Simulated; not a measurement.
# GdB2Rh3: parallel and opposed starts

Aim: find out whether GdB2Rh3 carries moments, and which collinear order costs least.

Main program and level: unnamed code; PBE with U = 6 eV on Gd f; plane-wave spin-polarised DFT, collinear, PAW, self-consistent single point; PAW set soft_1.

### 1. Starting point

Symmetry: P6/mmm, No. 191, hexagonal system. Conventional cell: a = 5.403 Å, b = 5.403 Å, c = 3.112 Å, α = 90.00°, β = 90.00°, γ = 120.00°. Nearest to Gd lie 2 Gd at 3.11 Å and 12 Rh at 3.12 Å and 6 B at 3.12 Å. Nearest to B lie 6 Rh at 2.20 Å and 5 B at 3.11 to 3.12 Å and 3 Gd at 3.12 Å. Rh has 4 B at 2.20 Å and 6 Rh at 2.70 to 3.11 Å and 4 Gd at 3.12 Å nearest. Farther neighbours are not listed.

### 2. Order 1, typed as ferro +

The first start has every moment pointing the same way.

File input.yaml:

```yaml
crystal:
  lattice:
    - [5.403, 0.0, 0.0]
    - [-2.7015, 4.6791352566, 0.0]
    - [0.0, 0.0, 3.112]
  atoms:
    - { symbol: Gd, position: [0.0, 0.0, 0.0], spin: 7.0 }
    - { symbol: B, position: [0.3333333333, 0.6666666667, 0.0] }
    - { symbol: B, position: [0.6666666667, 0.3333333333, 0.0] }
    - { symbol: Rh, position: [0.5, 0.0, 0.5] }
    - { symbol: Rh, position: [0.5, 0.5, 0.5] }
    - { symbol: Rh, position: [0.0, 0.5, 0.5] }
magnetization:
  spin_polarized: true
kpoints:
  mp_grid: { grid: [10, 10, 10] }
hamiltonian:
  xc: pbe
  hubbard:
    sites: [{ species: Gd, l: f, u_eff: 6.0 }]
    projectors: ortho-atomic
  pseudopotentials: { kind: paw, paw: { folder: soft_1 } }
scf:
  occupations: { method: fermi_dirac, width: 0.05 }
  lower_state_search: "off"
checkpoint:
  write: ground.run
  compress: false
  write_wavefunctions: false
  write_every: 100000
output:
  write_density: true
  write_potential: true
  elf: true
  volumetric_format: npy
```

The run is started by

```
$ dft run input.yaml --threads 8 --pin off --max-ram 15360MiB --backend cpu --events-out ev --progress --plain --runs-dir out
```

Numbers of over 12 decimals in the logs are rounded to 6 here.

The log of the run:

```text
Engine: dft, x86_64-unknown-linux-gnu
Pseudopotentials: kind: paw
Pseudopotential: Gd, paw, valence charge 18, recommended cutoff 420 eV (normal), soft_1/Gd.paw
Pseudopotential: B, paw, valence charge 3, recommended cutoff 420 eV (normal), soft_1/B.paw
Pseudopotential: Rh, paw, valence charge 17, recommended cutoff 420 eV (normal), soft_1/Rh.paw
Functional definition: PBE
  parameter kappa = 0.804
  parameter beta = 0.066725
  exchange = pbe_x(kappa = kappa, mu = beta*pi^2/3)
  correlation = pbe_c(beta = beta)
Crystal: 6 atoms, lattice volume = 78.676 Å³
Basis set: ecut = 420 eV, 1553 PW (Γ)
Bands: 50, of which v1, the nominal top of the filled ones, is band 38 counted from 1 (37 counted from 0)
Symmetry: 24 space group operations
Space group: P6/mmm (ITA 191), of the structure as read, at distance tolerance 4.3e-5 Å
Magnetic group: BNS 191.233 (UNI 1463), of the structure as read, at distance tolerance 4.3e-5 Å
k-points: 84 of 1000
Non-local potential: Gd, projectors of the file, l = 0: 3, l = 1: 2, l = 2: 2, l = 3: 3
Non-local potential: B, projectors of the file, l = 0: 2, l = 1: 2, l = 2: 1
Non-local potential: Rh, projectors of the file, l = 0: 3, l = 1: 2, l = 2: 2, l = 3: 1
PAW form: soft (Blöchl's): semilocal exchange-correlation on the pseudo side does not see the compensation charge
PAW one-centre angular grid: Gd, 590 points (default); XC on 64 Gauss nodes
PAW one-centre angular grid: B, 110 points (default); XC on 64 Gauss nodes
PAW one-centre angular grid: Rh, 590 points (default); XC on 64 Gauss nodes
Initial density: superposition of atomic densities (chi_scale 0.1, normalization cell, long waves kept (reshape's long-wave potential 0.00 eV rms))
Starting moments: Σ|m| = 7 μB on 1 of 6 sites
Initial wavefunctions: pseudopotential atomic-orbital guess
Functional: x = pbe(κ = 0.804, μ = 0.219515), c = pbe(β = 0.066725)
SCF iter   1: F=—  HF=-28864.608783 eV  |F-HF|=—  |Δ(HF+E_count)|=         —  Δρ=2.00e-1 (↑2.00e-1 ↓1.56e-1)  dr2=1.09e2  dr2_m=9.82e0  M=6.439 μB ∫|m|=6.947 μB  β_m=1.00  ethr=3.10e-3  ⟨swp⟩=6.0  Hψ=28570  notcnv=0  defer=3
preconditioner: auto → Kerker (q_TF=auto, 2.707 Å⁻¹)  [metal: Δε(μ)=0.003 eV  Ē_g=9.091 eV  σ=0.050 eV  W_gap=0.02  n_scr=32 (ndim 8)  ℏωp=29.3 eV  f_vac=0.000  D(μ)=10.92/eV (n_scr^D=166)]
spin=Collinear: Kerker preconditioning applied to the charge; magnetization (m = ρ↑ − ρ↓) channel mixes plain (no charge-response kernel on spin).
SCF iter   2: F=—  HF=-28855.824555 eV  |F-HF|=—  |Δ(HF+E_count)|=    8.78e0  Δρ=1.08e-1 (↑5.09e-2 ↓1.08e-1)  dr2=4.40e0  dr2_m=3.88e0  M=7.091 μB ∫|m|=7.459 μB  β_m=1.00  ethr=3.10e-3  ⟨swp⟩=4.0  Hψ=19401  notcnv=0  defer=334
SCF iter   3: F=—  HF=-28853.724294 eV  |F-HF|=—  |Δ(HF+E_count)|=    2.10e0  Δρ=2.76e-2 (↑1.51e-2 ↓2.76e-2)  dr2=7.72e-1  dr2_m=7.30e-2  M=7.154 μB ∫|m|=7.509 μB  β_m=1.00  ethr=3.10e-3  ⟨swp⟩=3.9  Hψ=16115  notcnv=0  defer=525
SCF iter   4: F=—  HF=-28855.335621 eV  |F-HF|=—  |Δ(HF+E_count)|=    1.61e0  Δρ=1.05e-2 (↑8.80e-3 ↓1.05e-2)  dr2=1.42e-1  dr2_m=3.25e-3  M=7.169 μB ∫|m|=7.471 μB  β_m=0.30  ethr=1.03e-3  ⟨swp⟩=2.7  Hψ=15362  notcnv=0  defer=566
Mixer restart at iter 4: flushing history
spin-set hold released at iteration 4 (site moments contracting): the magnetisation degrees of freedom join the quasi-Newton model from the next iteration; the mixer history was flushed
SCF iter   5: F=—  HF=-28856.326126 eV  |F-HF|=—  |Δ(HF+E_count)|=   9.91e-1  Δρ=7.37e-3 (↑6.80e-3 ↓7.37e-3)  dr2=8.66e-2  dr2_m=5.21e-4  M=7.164 μB ∫|m|=7.461 μB  β_m=0.64  ethr=1.89e-4  ⟨swp⟩=2.6  Hψ=15271  notcnv=0  defer=568
SCF iter   6: F=—  HF=-28857.262251 eV  |F-HF|=—  |Δ(HF+E_count)|=   9.36e-1  Δρ=2.01e-3 (↑2.01e-3 ↓1.30e-3)  dr2=8.53e-3  dr2_m=6.34e-4  M=7.156 μB ∫|m|=7.432 μB  β_m=0.82  ethr=1.15e-4  ⟨swp⟩=3.1  Hψ=15097  notcnv=0  defer=564
SCF iter   7: F=—  HF=-28857.260224 eV  |F-HF|=—  |Δ(HF+E_count)|=   2.03e-3  Δρ=7.44e-4 (↑7.12e-4 ↓7.44e-4)  dr2=1.88e-3  dr2_m=2.71e-5  M=7.159 μB ∫|m|=7.434 μB  β_m=0.91  ethr=1.14e-5  ⟨swp⟩=2.1  Hψ=12711  notcnv=0  defer=563
SCF iter   8: F=—  HF=-28857.260097 eV  |F-HF|=—  |Δ(HF+E_count)|=   1.27e-4  Δρ=5.25e-4 (↑5.25e-4 ↓5.14e-4)  dr2=1.08e-3  dr2_m=8.86e-7  M=7.160 μB ∫|m|=7.431 μB  β_m=0.82  ethr=2.51e-6  ⟨swp⟩=2.2  Hψ=13474  notcnv=0  defer=563
SCF iter   9: F=—  HF=-28857.259975 eV  |F-HF|=—  |Δ(HF+E_count)|=   1.22e-4  Δρ=1.84e-4 (↑1.84e-4 ↓1.46e-4)  dr2=8.91e-5  dr2_m=1.39e-6  M=7.160 μB ∫|m|=7.433 μB  β_m=0.91  ethr=1.43e-6  ⟨swp⟩=2.1  Hψ=11015  notcnv=0  defer=563
SCF iter  10: F=—  HF=-28857.259970 eV  |F-HF|=—  |Δ(HF+E_count)|=   5.42e-6  Δρ=4.70e-5 (↑4.70e-5 ↓3.12e-5)  dr2=4.64e-6  dr2_m=2.88e-7  M=7.160 μB ∫|m|=7.432 μB  β_m=0.78  ethr=1.19e-7  ⟨swp⟩=2.1  Hψ=11362  notcnv=0  defer=563
SCF iter  11: F=—  HF=-28857.259966 eV  |F-HF|=—  |Δ(HF+E_count)|=   4.25e-6  Δρ=1.45e-5 (↑1.26e-5 ↓1.45e-5)  dr2=7.17e-7  dr2_m=1.00e-8  M=7.160 μB ∫|m|=7.432 μB  β_m=0.82  ethr=6.19e-9  ⟨swp⟩=2.0  Hψ=12140  notcnv=0  defer=563
iter 12 met the thresholds in force, and the SCF goes on: an eigenvalue changes by 1.06 meV, over its tolerance of 0.50 meV (output.eigenvalues, Limitations)
SCF iter  12: F=-28857.259966 eV  HF=-28857.259966 eV  |F-HF|=3.69e-8  |Δ(HF+E_count)|=   7.30e-8  Δρ=4.83e-6 (↑4.29e-6 ↓4.83e-6)  dr2=7.98e-8  dr2_m=1.75e-9  M=7.160 μB ∫|m|=7.432 μB  β_m=0.91  ethr=1.33e-10  ⟨swp⟩=9.0  Hψ=30964  notcnv=0
SCF iter  13: F=-28857.259966 eV  HF=-28857.259966 eV  |F-HF|=1.40e-9  |Δ(HF+E_count)|=  5.82e-11  Δρ=1.24e-6 (↑1.24e-6 ↓1.04e-6)  dr2=4.12e-9  dr2_m=2.08e-10  M=7.160 μB ∫|m|=7.432 μB  ethr=1.06e-10  ⟨swp⟩=1.0  Hψ=20949  notcnv=0
SCF 1 converged in 13 iterations: F = -28857.259966 eV  dr2 = 4.12e-9
  greatest PAW one-centre occupation: 1.000 electrons in one spin orbital (limit 2), on the Rh atom at site 4 (counted from 0), in its partial waves of l = 0
SCF converged after 13 iterations
an eigenvalue changed by more than its tolerance at an iteration that met the thresholds in force, so the SCF went on 1 time: the last check found none over its tolerance
Magnetization: 7.1597 μB (41.0799 up, 33.9201 down)
Absolute magnetization: 7.4318 μB (∫|ρ↑−ρ↓|, with the PAW one-centre terms)
Spin contamination: 0.0697 ħ² per cell (⟨S²⟩ above its minimum at these occupations)
Per-site moments (μB) at R_I (Å): [(7.134415, 1.2837), (-0.00794491, 0.908796), (-0.00794491, 0.908796), (-0.034962, 0.908796), (-0.034962, 0.908796), (-0.034962, 0.908796)]
Free energy (F): -28857.259966 eV
Harris-Foulkes:  -28857.259966 eV  (|F-HF|=1.40e-9)
Internal energy: -28857.239568 eV  (E = F + TS)
E sigma→0 (E₀):  -28857.249767 eV
Entropy (-TS):   -0.020398 eV (-3.400 meV/atom)
Fermi energy:    18.882831 eV
--- Per-component energies (eV) ---
  E_band       = -298.382405
  E_kinetic    = 2071.416773
  E_local      = -7032.370688  (includes V_loc(G=0)·N_el)
  E_nonlocal   = 1357.227401
  E_hartree    = 2739.963892
  E_xc         = -891.397993
  E_vxc        = -1059.654790  (∫ρ·V_xc dr)
  E_hubbard    = 0.150962  (on-site DFT+U / exact-exchange correction)
  E_vhub       = -20.810178  (the Hubbard potential's part of the band-sum identity)
  E_paw        = -17473.460705  (= ΣΔE_a)
  E_vpaw       = -1094.115328  (= ΣTr[D̂ρ^β])
  E_aug_tail   = 0.000386  (compensation charges beyond the density's cutoff)
  E_ewald      = -9628.769596
  E_smearing   = -0.020398  (= −TS)
  E_closure    = -0.000000  (closes the sum)
  Σ components = -28857.259966   (vs F -28857.259966, Δ=0.00e0)
--- Band table (eV; the first three rows and the last of 168) ---
  k-point 0 ↑: bands = [... 34 lower, 17.2085, 17.2085, 17.7525, 17.7525, 18.0291, 18.1742, 18.1742, 19.1849, ... 8 higher]
  k-point 1 ↑: bands = [... 34 lower, 17.2510, 17.2510, 17.5458, 17.5458, 17.9486, 18.6551, 18.6551, 19.4296, ... 8 higher]
  k-point 2 ↑: bands = [... 34 lower, 17.2804, 17.2804, 17.3659, 17.3659, 17.7467, 18.9706, 18.9706, 19.2615, ... 8 higher]
  k-point 83 ↓: bands = [... 34 lower, 18.5125, 19.1226, 21.1532, 21.9630, 22.1498, 22.1886, 22.3249, 22.4094, ... 8 higher]
Occupation matrices written to <dir>
```

Elapsed: 10 s, on 8 threads of Intel Xeon at 2.70GHz, shared host; peak memory 0.97 GiB.

The column dr2 measures how far the density is from self-consistency, as an energy; F and HF (Harris–Foulkes) agree once it is small.

Site moment by atom:

```
atom  site moment (μB)
 Gd1              7.13
  B2             -0.01
  B3             -0.01
 Rh4             -0.03
 Rh5             -0.03
 Rh6             -0.03
```

The run ends ferromagnetic, with moments up to 7.13 μB.

Spin density in the ab plane at fractional z = 0.000, with atoms of Gd and B within 0.2 Å of it.

Ten even steps from '_' (0 e/Å³) to '@' (14 e/Å³), each cell a mean:
```
++..______________________::**
____________________________..
______________________________
______________________________
______________________________
______________________________
______________________________
______________________________
______________________________
______________________________
______________________________
______________________________
----________________________..
@@==______________________..++
```
Columns run along a (5.4 Å), rows up along b (5.4 Å). Atoms in or near the plane, at fractional coordinates: Gd at (0.00, 0.00), B at (0.33, 0.67), B at (0.67, 0.33).

Valence density in the ab plane at fractional z = 0.000, with atoms of Gd and B within 0.2 Å of it. It is the smooth field of the valence electrons, not physical close to the nuclei.

Ten steps, logarithmic in the rise over the least value, from '_' (0 e/Å³) to '@' (15 e/Å³), each cell a mean:
```
@@##==______......____..==##@@
**--..____..::....____..==**##
::______..::::::..____..--====
______::::::--::..________..__
____..::::::--::..____________
__..::--::--::....____________
....::::::::..................
..................::::::::....
______________..::::::--::..__
______________..::::::::::____
..::::..______..::--::::______
++**++::______..::::..______--
%%%%**--______......____..==**
@@%%**::______....______--**@@
```
Columns run along a (5.4 Å), rows up along b (5.4 Å). Atoms in or near the plane, at fractional coordinates: Gd at (0.00, 0.00), B at (0.33, 0.67), B at (0.67, 0.33).

ELF in the ab plane at fractional z = 0.000, with atoms of Gd and B within 0.2 Å of it. It is the smooth field of the valence electrons, not physical close to the nuclei.

Values, 14 rows by 15 columns, each cell a mean:
```
0.50 0.76 0.48 0.12 0.16 0.27 0.32 0.34 0.31 0.24 0.12 0.17 0.61 0.76 0.44
0.75 0.49 0.14 0.15 0.34 0.48 0.55 0.54 0.44 0.26 0.10 0.21 0.63 0.78 0.78
0.30 0.10 0.15 0.38 0.56 0.59 0.58 0.61 0.51 0.27 0.09 0.14 0.41 0.58 0.54
0.09 0.18 0.38 0.55 0.40 0.15 0.24 0.55 0.50 0.27 0.12 0.08 0.10 0.12 0.10
0.21 0.33 0.54 0.50 0.10 0.02 0.31 0.60 0.42 0.25 0.19 0.15 0.12 0.13 0.16
0.27 0.40 0.60 0.48 0.20 0.33 0.60 0.49 0.30 0.27 0.32 0.37 0.37 0.34 0.28
0.28 0.41 0.58 0.59 0.56 0.59 0.48 0.31 0.30 0.43 0.55 0.57 0.57 0.48 0.32
0.27 0.36 0.46 0.50 0.48 0.39 0.29 0.31 0.49 0.60 0.46 0.44 0.61 0.53 0.33
0.23 0.24 0.23 0.24 0.24 0.24 0.28 0.45 0.60 0.30 0.05 0.24 0.59 0.50 0.30
0.12 0.09 0.08 0.08 0.11 0.19 0.35 0.56 0.44 0.07 0.07 0.39 0.56 0.37 0.20
0.18 0.30 0.29 0.15 0.08 0.16 0.39 0.58 0.50 0.37 0.47 0.55 0.40 0.17 0.09
0.69 0.75 0.68 0.38 0.10 0.15 0.38 0.55 0.62 0.62 0.54 0.37 0.15 0.12 0.41
0.67 0.72 0.76 0.44 0.10 0.17 0.32 0.41 0.44 0.40 0.31 0.16 0.13 0.49 0.76
0.12 0.62 0.72 0.30 0.10 0.20 0.26 0.28 0.28 0.26 0.18 0.10 0.39 0.75 0.50
```
Columns run along a (5.4 Å), rows up along b (5.4 Å). Atoms in or near the plane, at fractional coordinates: Gd at (0.00, 0.00), B at (0.33, 0.67), B at (0.67, 0.33).

### 3. Start 2: antiferro q=(0,1/2,0) +−

Wavevectors q are in fractions of the reciprocal vectors of the first cell as typed.

Opposed moments come next; the k mesh has the same density, so that energies compare.

This order needs a doubled cell of 12 atoms.

input.yaml, the sections that differ from step 2:

```yaml
crystal:
  lattice:
    - [5.403, 0.0, 0.0]
    - [-5.403, 9.3582705132, 0.0]
    - [0.0, 0.0, 3.112]
  atoms:
    - { symbol: Gd, position: [0.0, 0.0, 0.0], spin: 7.0 }
    - { symbol: Gd, position: [0.0, 0.5, 0.0], spin: -7.0 }
    - { symbol: B, position: [0.3333333333, 0.3333333334, 0.0] }
    - { symbol: B, position: [0.3333333333, 0.8333333333, 0.0] }
    - { symbol: B, position: [0.6666666667, 0.1666666666, 0.0] }
    - { symbol: B, position: [0.6666666667, 0.6666666666, 0.0] }
    - { symbol: Rh, position: [0.5, 0.0, 0.5] }
    - { symbol: Rh, position: [0.5, 0.5, 0.5] }
    - { symbol: Rh, position: [0.5, 0.25, 0.5] }
    - { symbol: Rh, position: [0.5, 0.75, 0.5] }
    - { symbol: Rh, position: [0.0, 0.25, 0.5] }
    - { symbol: Rh, position: [0.0, 0.75, 0.5] }
kpoints:
  mp_grid: { grid: [10, 5, 10] }
# magnetization, hamiltonian, scf, checkpoint: as in step 2
# output: removed
```

The log of the run:

```text
[...]
Crystal: 12 atoms, lattice volume = 157.351 Å³
Basis set: ecut = 420 eV, 3079 PW (Γ)
Bands: 99, of which v1, the nominal top of the filled ones, is band 75 counted from 1 (74 counted from 0)
Symmetry: 8 space group operations
[...]
k-points: 108 of 500
[...]
Starting moments: Σ|m| = 14 μB on 2 of 12 sites
Starting magnetic order: antiferromagnet; a translation exchanges its spin sublattices: spin-degenerate at every k-point
[...]
the translation (0, 0.5, 0) carries every atom to within crystal.symmetry.tolerance of an atom of its element with the starting moment reversed, but both spin channels are solved: the dense FFT box has an odd point count along it
SCF iter   1: F=—  HF=-57729.253915 eV  |F-HF|=—  |Δ(HF+E_count)|=         —  Δρ=1.79e-1 (↑1.79e-1 ↓1.79e-1)  dr2=2.18e2  dr2_m=1.97e1  M=0.000 μB ∫|m|=13.687 μB  β_m=1.00  ethr=3.10e-3  ⟨swp⟩=5.9  Hψ=72204  notcnv=0  defer=330
[...]
SCF iter  13: F=-57714.505319 eV  HF=-57714.505319 eV  |F-HF|=4.22e-10  |Δ(HF+E_count)|=   4.17e-7  Δρ=4.29e-6 (↑4.29e-6 ↓4.29e-6)  dr2=5.65e-8  dr2_m=1.21e-8  M=-0.000 μB ∫|m|=14.615 μB  ethr=6.67e-11  ⟨swp⟩=2.8  Hψ=66987  notcnv=0
SCF 1 converged in 13 iterations: F = -57714.505319 eV  dr2 = 5.65e-8
[...]
SCF converged after 13 iterations
Magnetization: -0.0000 μB (75.0000 up, 75.0000 down)
Absolute magnetization: 14.6169 μB (∫|ρ↑−ρ↓|, with the PAW one-centre terms)
[...]
Per-site moments (μB) at R_I (Å): [(7.113968, 1.2837), (-7.113968, 1.2837), (0.00312485, 0.908796), (-0.00312484, 0.908796), (-0.00312484, 0.908796), (0.00312485, 0.908796), (-0.027670, 0.908796), (0.027670, 0.908796), (-1.6527879225516092e-8, 0.908796), (-1.6527879366496914e-8, 0.908796), (-1.6527878904400846e-8, 0.908796), (-1.652787915790237e-8, 0.908796)]
Free energy (F): -57714.505319 eV
[...]
Internal energy: -57714.460777 eV  (E = F + TS)
E sigma→0 (E₀):  -57714.483048 eV
Entropy (-TS):   -0.044542 eV (-3.712 meV/atom)
Fermi energy:    18.874430 eV
[...]
Occupation matrices written to <dir>
```

Run time: 44 s. Hardware: 8 threads; peak memory 3.1 GiB; 5.3 min of CPU time.

Site moment by atom:

```
atom  site moment (μB)
 Gd1              7.11
 Gd2             -7.11
  B3              0.00
  B4              0.00
  B5              0.00
  B6              0.00
 Rh7             -0.03
 Rh8              0.03
 Rh9              0.00
Rh10              0.00
Rh11              0.00
Rh12              0.00
```

The run ends antiferromagnetic, with moments up to 7.11 μB, 1.22 meV an atom above the first run in free energy.

[end of part 1 of 2]

[Logs and program files are shortened in this print: banners, set-up blocks, solver, clock and traceback lines can be left out without a mark of their own.]

[Logs are printed without paths, hosts, clocks, repeated set-up lines and the standing remarks that a program may print on its own settings, such as how far it seeks lower states.]

[Hosts, paths, dates, database ids (printed as entryN), source tags and the programs' standing remarks are cut or masked in the printed files.]

[Where a cell is said to come from a database of computed structures, the database is the Materials Project.]
